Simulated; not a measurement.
## A breaking trace: apex to apex contact, between Pd (111) faces with pyramids

Aim: conductance and force as the electrodes are drawn apart.

The experiment to be reproduced. The histogram of clean palladium break junctions peaks at about 1.8 G0 for a one-atom contact (Csonka et al., Phys. Rev. Lett. (2004), arXiv:cond-mat/0404538).

Main program and level: unnamed code; DFT PBE, plane waves, PAW; relaxation of a junction, electrodes held but for their tips, in the first sound run; inputs show where later runs differ.

Report form: the programs' logs are mostly left out.

## (1) The structure

The cell holds 62 atoms: 62 Pd. Cell: a = 8.358 Å, b = 8.358 Å, c = 22.662 Å, α = 90.0°, β = 90.0°, γ = 60.0°. Electrodes: Pd (111) 3x3 face with a four-atom pyramid; the apex atoms were set 2.507 Å apart. Regions: lower lead, 31 atoms (31 Pd); upper lead, 31 atoms (31 Pd). The structure is stacked along c, and the current runs across the ab planes.

## (2) Relaxing the junction, displacement 0 Å

The electrodes' tips relax, while 54 atoms stay at the lead's spacing, so that the ends still repeat as a lead.

input.yaml

```yaml
crystal:
  lattice:
    - [8.3580021536, 0.0, 0.0]
    - [4.1790010768, 7.2382421899, 0.0]
    - [0.0, 0.0, 22.6617747831]
  atoms:
    - { symbol: Pd, position: [0.722222222, 0.722222222, 0.0] }
    - { symbol: Pd, position: [0.722222222, 0.055555556, 0.0] }
    - { symbol: Pd, position: [0.722222222, 0.388888889, 0.0] }
    - { symbol: Pd, position: [0.055555556, 0.722222222, 0.0] }
    - { symbol: Pd, position: [0.055555556, 0.055555556, 0.0] }
    - { symbol: Pd, position: [0.055555556, 0.388888889, 0.0] }
    - { symbol: Pd, position: [0.388888889, 0.722222222, 0.0] }
    - { symbol: Pd, position: [0.388888889, 0.055555556, 0.0] }
[... 50 atom lines left out ...]
    - { symbol: Pd, position: [0.944444444, 0.277777778, 0.899621275] }
    - { symbol: Pd, position: [0.277777778, 0.611111111, 0.899621275] }
    - { symbol: Pd, position: [0.277777778, 0.944444444, 0.899621275] }
    - { symbol: Pd, position: [0.277777778, 0.277777778, 0.899621275] }
kpoints:
  mp_grid: { grid: [2, 2, 1] }
scf:
  occupations: { method: fermi_dirac, width: 0.1 }
hamiltonian:
  xc: pbe
relax:
  constraints:
    - { sites: [0, 1, 2, 3, 4, 5, 6, 7, 8, 9, 10, 11, 12, 13, 14, 15, 16, 17, 18, 19, 20, 21, 22, 23, 24, 25, 26, 35, 36, 37, 38, 39, 40, 41, 42, 43, 44, 45, 46, 47, 48, 49, 50, 51, 52, 53, 54, 55, 56, 57, 58, 59, 60, 61] }
  f_tol: 0.05
  max_steps: 45
```

Run with:

```console
$ dft run input.yaml --threads 16 --pin off --max-ram 61440MiB --backend cuda --events-out ev --progress --plain --runs-dir out --max-vram 78GiB
```

Elapsed: 3.5 s, on 1 × NVIDIA GB200 with 16 threads of Arm Neoverse V2, shared host; peak memory 1.6 GiB.

The steps of the relaxation:

```
step  energy less that of the first step (eV)  largest force component (eV/Å)
   1                                   0.0000                          0.4506
   2                                  -0.0939                          0.3421
   3                                  -0.1457                          0.0815
   4                                  -0.1474                          0.0325
```

The run keeps the 12 symmetry operations that it works with, so distortions that break them were not tested.

The atoms that moved most (Å):

```
atom      dx      dy      dz  length
Pd35   0.000   0.022   0.083   0.086
Pd34   0.019  -0.011   0.083   0.086
Pd33  -0.019  -0.011   0.083   0.086
Pd29  -0.019   0.011  -0.083   0.086
Pd28   0.019   0.011  -0.083   0.086
Pd30   0.000  -0.022  -0.083   0.086
Pd32   0.000   0.000   0.056   0.056
Pd31   0.000   0.000  -0.056   0.056
```

Numbers from this step:

```yaml
energy_at_zero_smearing: -432300.7604 eV
```

The largest force component on a free atom ends at 0.032 eV/Å, under the limit of 0.05. The apex atoms end 2.62 Å apart.

## (3) Transmission between the leads, displacement 0 Å

This step: DFT PBE, plane waves, PAW; transmission of a junction between electrodes.

The cell is now read as a scatterer between two semi-infinite leads, named by two sites one period apart. The scattering states in its self-consistent potential are matched to the leads' states at each energy. A mesh across the current samples the surface zone of the faces.

input.yaml

```yaml
crystal:
  lattice:
    - [8.3580021536, 0.0, 0.0]
    - [4.1790010768, 7.2382421899, 0.0]
    - [0.0, 0.0, 22.6617747831]
  atoms:
    - { symbol: Pd, position: [0.722222222, 0.722222222, 0.0] }
    - { symbol: Pd, position: [0.722222222, 0.055555556, 0.0] }
    - { symbol: Pd, position: [0.722222222, 0.388888889, 0.0] }
    - { symbol: Pd, position: [0.055555556, 0.722222222, 0.0] }
    - { symbol: Pd, position: [0.0555555557, 0.0555555557, 0.0] }
    - { symbol: Pd, position: [0.0555555557, 0.3888888887, 0.0] }
    - { symbol: Pd, position: [0.388888889, 0.722222222, 0.0] }
    - { symbol: Pd, position: [0.3888888887, 0.0555555557, 0.0] }
[... 50 atom lines left out ...]
    - { symbol: Pd, position: [0.944444444, 0.277777778, 0.899621275] }
    - { symbol: Pd, position: [0.277777778, 0.611111111, 0.899621275] }
    - { symbol: Pd, position: [0.277777778, 0.944444444, 0.899621275] }
    - { symbol: Pd, position: [0.277777778, 0.277777778, 0.899621275] }
kpoints:
  mp_grid: { grid: [4, 4, 1] }
scf:
  occupations: { method: fermi_dirac, width: 0.1 }
hamiltonian:
  xc: pbe
output:
  transmission:
    leads: [[53, 0]]
    e_range: [-0.42, 0.42]
    de: 0.035
    kmesh: [4, 4]
  write_potential: true
  write_density: true
  volumetric_format: npy
```

The job ended after 4.8 min (1 × NVIDIA GB200 with 16 threads; peak memory 10 GiB).

This step gave:

* energy at zero smearing: -432300.8705 eV
* transmission at the energy nearest the Fermi level, one spin: 2.172
* step of the lead's Hamiltonian: 58.1 meV
* conductance of the junction: 2.151 G₀
* conductance of the bulk lead, a 3×3 cell, mean over the mesh: 11.41 G₀
* channels of the bulk lead, one spin, mean over the mesh: 10.56

Transmission, one spin against energy, zero at the Fermi level:

energy (eV), transmission, one spin and a bar from the least value:
```
   -0.420       2.07 ####################
   -0.385       2.31 ########################
   -0.350       2.62 ##############################
   -0.315       2.62 ##############################
   -0.280       2.58 #############################
   -0.245       2.56 #############################
   -0.210       2.44 ###########################
   -0.175       2.54 #############################
   -0.140       2.46 ###########################
   -0.105       2.54 #############################
   -0.070       2.30 ########################
   -0.035       2.03 ###################
    0.000       2.17 ######################
    0.035       2.17 ######################
    0.070       2.12 #####################
    0.105       1.98 ##################
    0.140       1.56 ###########
    0.175       1.16 ####
    0.210       1.08 ##
    0.245       1.01 #
    0.280       0.99 #
    0.315       0.99 
    0.350       0.98 
    0.385       0.97 
    0.420       0.96
```

Table of open channels of the lead, one spin by energy, zero at the Fermi level:

```
energy (eV)  open channels of the lead, one spin
     -0.420                                   16
     -0.385                                 16.1
     -0.350                                   18
     -0.315                                 17.9
     -0.280                                 18.4
     -0.245                                 18.8
     -0.210                                 16.9
     -0.175                                 17.6
     -0.140                                   18
     -0.105                                 15.8
     -0.070                                 15.6
     -0.035                                 12.1
      0.000                                 10.6
      0.035                                 10.2
      0.070                                 10.2
      0.105                                 8.31
      0.140                                 6.81
      0.175                                 6.44
      0.210                                 6.44
      0.245                                 4.38
      0.280                                 4.19
      0.315                                 4.19
      0.350                                 4.19
      0.385                                 4.19
      0.420                                 4.94
```

The planar mean of the electrostatic potential energy, less the Fermi level by z:

z (Å), planar mean of the electrostatic potential energy, less the Fermi level (eV) and a bar from the least value:
```
      0.0      -18.0 
      0.5       -9.5 ###########
      1.0        0.5 ########################
      1.5       -2.9 ####################
      2.0      -14.9 ####
      2.5      -15.7 ###
      3.0       -3.9 ###################
      3.5        0.7 #########################
      4.0       -8.2 #############
      4.5      -17.7 
      5.0      -10.7 ##########
      5.5        0.6 #########################
      6.0        1.7 ##########################
      6.5       -1.8 #####################
      7.0       -1.6 ######################
      7.5        2.2 ###########################
      8.0        3.9 #############################
      8.5        3.1 ############################
      9.0        2.7 ###########################
      9.5        3.8 #############################
     10.0        4.8 ##############################
     10.5        4.7 ##############################
     11.0        3.5 ############################
     11.5        2.6 ###########################
     12.0        3.3 ############################
     12.5        3.9 #############################
     13.0        1.3 #########################
     13.5       -2.2 #####################
     14.0       -1.0 ######################
     14.5        2.0 ##########################
     15.0       -1.2 ######################
     15.5      -13.3 ######
     16.0      -16.8 ##
     16.5       -5.3 #################
     17.0        1.1 #########################
     17.5       -6.7 ###############
     18.0      -17.4 #
     18.5      -12.2 ########
     19.0       -0.8 #######################
     19.5       -0.8 #######################
     20.0      -12.4 #######
     20.5      -17.3 #
     21.0       -6.7 ###############
     21.5        0.8 #########################
     22.0       -5.5 ################
     22.5      -16.8 ##
```

By hand: the program gives 2.7546 × 10^14 S/m² over the cell's cross-section of 60.50 Å² = 6.050 × 10^-19 m², so one cell conducts 1.666 × 10^-4 S. Divided by G0 = 2e²/h = 7.748 × 10^-5 S this is 2.15 G0, a resistance of 6.00 kΩ.

The conductance is 2.15 G₀. The lead's Hamiltonian steps by 58.1 meV, which the program calls too much for a lead. The largest term of the program's error estimate is 60 %, from band edges of the leads and from resonances.

## (4) Relaxing the junction, displacement 0.3 Å

This step: DFT PBE, plane waves, PAW; relaxation of a junction, electrodes held but for their tips.

The electrodes are moved to a displacement of 0.3 Å, starting from the last relaxed geometry, with the added length put in thirds behind each tip atom and into one gap between the tips; the free atoms then relax.

The cell differs from the one that the last finished run ended in (c 22.662 → 22.962 Å).

input.yaml

```yaml
crystal:
  lattice:
    - [8.3580021536, 0.0, 0.0]
    - [4.1790010768, 7.2382421899, 0.0]
    - [0.0, 0.0, 22.9617747831]
  atoms:
    - { symbol: Pd, position: [0.722222222, 0.722222222, 0.0] }
    - { symbol: Pd, position: [0.722222222, 0.055555556, 0.0] }
    - { symbol: Pd, position: [0.722222222, 0.388888889, 0.0] }
    - { symbol: Pd, position: [0.055555556, 0.722222222, 0.0] }
    - { symbol: Pd, position: [0.055555556, 0.055555556, 0.0] }
    - { symbol: Pd, position: [0.055555556, 0.388888889, 0.0] }
    - { symbol: Pd, position: [0.388888889, 0.722222222, 0.0] }
    - { symbol: Pd, position: [0.388888889, 0.055555556, 0.0] }
[... 50 atom lines left out ...]
    - { symbol: Pd, position: [0.944444444, 0.277777778, 0.900932742] }
    - { symbol: Pd, position: [0.277777778, 0.611111111, 0.900932742] }
    - { symbol: Pd, position: [0.277777778, 0.944444444, 0.900932742] }
    - { symbol: Pd, position: [0.277777778, 0.277777778, 0.900932742] }
kpoints:
  mp_grid: { grid: [2, 2, 1] }
scf:
  occupations: { method: fermi_dirac, width: 0.1 }
hamiltonian:
  xc: pbe
relax:
  constraints:
    - { sites: [0, 1, 2, 3, 4, 5, 6, 7, 8, 9, 10, 11, 12, 13, 14, 15, 16, 17, 18, 19, 20, 21, 22, 23, 24, 25, 26, 35, 36, 37, 38, 39, 40, 41, 42, 43, 44, 45, 46, 47, 48, 49, 50, 51, 52, 53, 54, 55, 56, 57, 58, 59, 60, 61] }
  f_tol: 0.05
  max_steps: 45
```

Wall time 3.1 s (1 × NVIDIA GB200 with 16 threads); peak memory 1.5 GiB.

The steps of the relaxation:

```
step  energy less that of the first step (eV)  largest force component (eV/Å)
   1                                   0.0000                          0.3620
   2                                  -0.0235                          0.0496
   3                                  -0.0235                          0.0496
```

Forces are held to the 12 operations that the run works with; a distortion that breaks them can't arise in this run.

The atoms that moved most (Å):

```
atom      dx      dy      dz  length
Pd32   0.000   0.000   0.036   0.036
Pd31   0.000   0.000  -0.036   0.036
Pd28   0.012   0.007   0.014   0.019
Pd33  -0.012  -0.007  -0.014   0.019
Pd30   0.000  -0.014   0.014   0.019
Pd29  -0.012   0.007   0.014   0.019
Pd34   0.012  -0.007  -0.014   0.019
Pd35   0.000   0.014  -0.014   0.019
```

By hand: the energy changes by +0.2901 eV over 0.30 Å, a mean force of 0.967 eV/Å × 1.602 = 1.55 nN, on the relaxations' thin mesh.

The largest force component on a free atom ends at 0.050 eV/Å, under the limit of 0.05. The apex atoms end 2.79 Å apart.

## (5) Transmission, displacement 0.3 Å

This step: DFT PBE, plane waves, PAW; transmission of a junction between electrodes.

The transmission is computed for this geometry in the same way.

input.yaml

```yaml
crystal:
  lattice:
    - [8.3580021536, 0.0, 0.0]
    - [4.1790010768, 7.2382421899, 0.0]
    - [0.0, 0.0, 22.9617747831]
  atoms:
    - { symbol: Pd, position: [0.722222222, 0.722222222, 1.0e-10] }
    - { symbol: Pd, position: [0.722222222, 0.055555556, 1.0e-10] }
    - { symbol: Pd, position: [0.722222222, 0.388888889, 1.0e-10] }
    - { symbol: Pd, position: [0.055555556, 0.722222222, 1.0e-10] }
    - { symbol: Pd, position: [0.0555555557, 0.0555555557, 1.0e-10] }
    - { symbol: Pd, position: [0.0555555557, 0.3888888887, 1.0e-10] }
    - { symbol: Pd, position: [0.388888889, 0.722222222, 1.0e-10] }
    - { symbol: Pd, position: [0.3888888887, 0.0555555557, 1.0e-10] }
[... 50 atom lines left out ...]
    - { symbol: Pd, position: [0.944444444, 0.277777778, 0.9009327421] }
    - { symbol: Pd, position: [0.277777778, 0.611111111, 0.9009327421] }
    - { symbol: Pd, position: [0.277777778, 0.944444444, 0.9009327421] }
    - { symbol: Pd, position: [0.277777778, 0.277777778, 0.9009327421] }
kpoints:
  mp_grid: { grid: [4, 4, 1] }
scf:
  occupations: { method: fermi_dirac, width: 0.1 }
hamiltonian:
  xc: pbe
output:
  transmission:
    leads: [[53, 0]]
    e_range: [-0.42, 0.42]
    de: 0.035
    kmesh: [4, 4]
  write_potential: true
  write_density: true
  volumetric_format: npy
```

It took 99 s on 1 × NVIDIA GB200 with 16 threads; peak memory 6.6 GiB.

Numbers from this step:

- energy at zero smearing: -432300.5780 eV
- transmission at the energy nearest the Fermi level, one spin: 2.116
- conductance of the junction: 2.038 G₀
- conductance of the bulk lead, a 3×3 cell, mean over the mesh: 11.38 G₀

The transmission, one spin by energy, zero at the Fermi level:

energy (eV), transmission, one spin and a bar from the least value:
```
   -0.420       1.61 #############
   -0.385       1.72 ###############
   -0.350       1.93 ###################
   -0.315       2.35 ##########################
   -0.245       2.35 ##########################
   -0.210       2.38 ###########################
   -0.175       2.52 #############################
   -0.140       2.39 ###########################
   -0.105       2.56 ##############################
   -0.070       2.34 ##########################
   -0.035       2.03 ####################
    0.000       2.12 ######################
    0.035       1.97 ###################
    0.070       1.61 #############
    0.105       1.46 ##########
    0.140       1.15 ####
    0.175       1.02 ##
    0.210       0.98 #
    0.245       0.96 #
    0.315       0.93 
    0.350       0.92 
    0.385       0.91 
    0.420       0.90
```

The conductance is 2.04 G₀. The conductance is 0.95 times that of the last run that gave one. The lead's Hamiltonian steps by 58.1 meV, which the program calls too much for a lead. The largest term of the program's error estimate is 58 %, from the steps of its leads' Hamiltonians or their offsets.

## (6) Relaxing the junction, displacement 0.6 Å

This step: DFT PBE, plane waves, PAW; relaxation of a junction, electrodes held but for their tips.

The electrodes are moved to a displacement of 0.6 Å, starting from the last relaxed geometry, with the added length put in thirds behind each tip atom and into one gap between the tips; the free atoms then relax.

The cell differs from the one that the last finished run ended in (c 22.962 → 23.262 Å).

input.yaml

```yaml
crystal:
  lattice:
    - [8.3580021536, 0.0, 0.0]
    - [4.1790010768, 7.2382421899, 0.0]
    - [0.0, 0.0, 23.2617747831]
  atoms:
    - { symbol: Pd, position: [0.722222222, 0.722222222, 0.0] }
    - { symbol: Pd, position: [0.722222222, 0.055555556, 0.0] }
    - { symbol: Pd, position: [0.722222222, 0.388888889, 0.0] }
    - { symbol: Pd, position: [0.055555556, 0.722222222, 0.0] }
    - { symbol: Pd, position: [0.055555556, 0.055555556, 0.0] }
    - { symbol: Pd, position: [0.055555556, 0.388888889, 0.0] }
    - { symbol: Pd, position: [0.388888889, 0.722222222, 0.0] }
    - { symbol: Pd, position: [0.388888889, 0.055555556, 0.0] }
[... 50 atom lines left out ...]
    - { symbol: Pd, position: [0.944444444, 0.277777778, 0.902210382] }
    - { symbol: Pd, position: [0.277777778, 0.611111111, 0.902210382] }
    - { symbol: Pd, position: [0.277777778, 0.944444444, 0.902210382] }
    - { symbol: Pd, position: [0.277777778, 0.277777778, 0.902210382] }
kpoints:
  mp_grid: { grid: [2, 2, 1] }
scf:
  occupations: { method: fermi_dirac, width: 0.1 }
hamiltonian:
  xc: pbe
relax:
  constraints:
    - { sites: [0, 1, 2, 3, 4, 5, 6, 7, 8, 9, 10, 11, 12, 13, 14, 15, 16, 17, 18, 19, 20, 21, 22, 23, 24, 25, 26, 35, 36, 37, 38, 39, 40, 41, 42, 43, 44, 45, 46, 47, 48, 49, 50, 51, 52, 53, 54, 55, 56, 57, 58, 59, 60, 61] }
  f_tol: 0.05
  max_steps: 45
```

It took 5.3 s on 1 × NVIDIA GB200 with 16 threads; peak memory 1.6 GiB; 11 s of CPU time.

Relaxation path:

```
step  energy less that of the first step (eV)  largest force component (eV/Å)
   1                                   0.0000                          0.4527
   2                                  -0.0473                          0.2702
   3                                  -0.0718                          0.2554
   4                                  -0.0836                          0.0185
   5                                  -0.0836                          0.0180
```

Forces are held to the 12 operations that the run works with; a distortion that breaks them can't arise in this run.

The atoms that moved most (Å):

```
atom      dx      dy      dz  length
Pd31   0.000   0.000  -0.201   0.201
Pd32   0.000   0.000   0.201   0.201
Pd28  -0.021  -0.012  -0.028   0.036
Pd30   0.000   0.024  -0.028   0.036
Pd29   0.021  -0.012  -0.028   0.036
Pd33   0.021   0.012   0.028   0.036
Pd34  -0.021   0.012   0.028   0.036
Pd35   0.000  -0.024   0.028   0.036
```

The largest force component on a free atom ends at 0.018 eV/Å, under the limit of 0.05. The apex atoms end 3.29 Å apart.

(Continued in part 2 of 3.)

[Logs are printed without paths, hosts, clocks, repeated set-up lines and the standing remarks that a program may print on its own settings, such as how far it seeks lower states.]

[Hosts, paths, dates, database ids (printed as entryN), source tags and the programs' standing remarks are cut or masked in the printed files.]
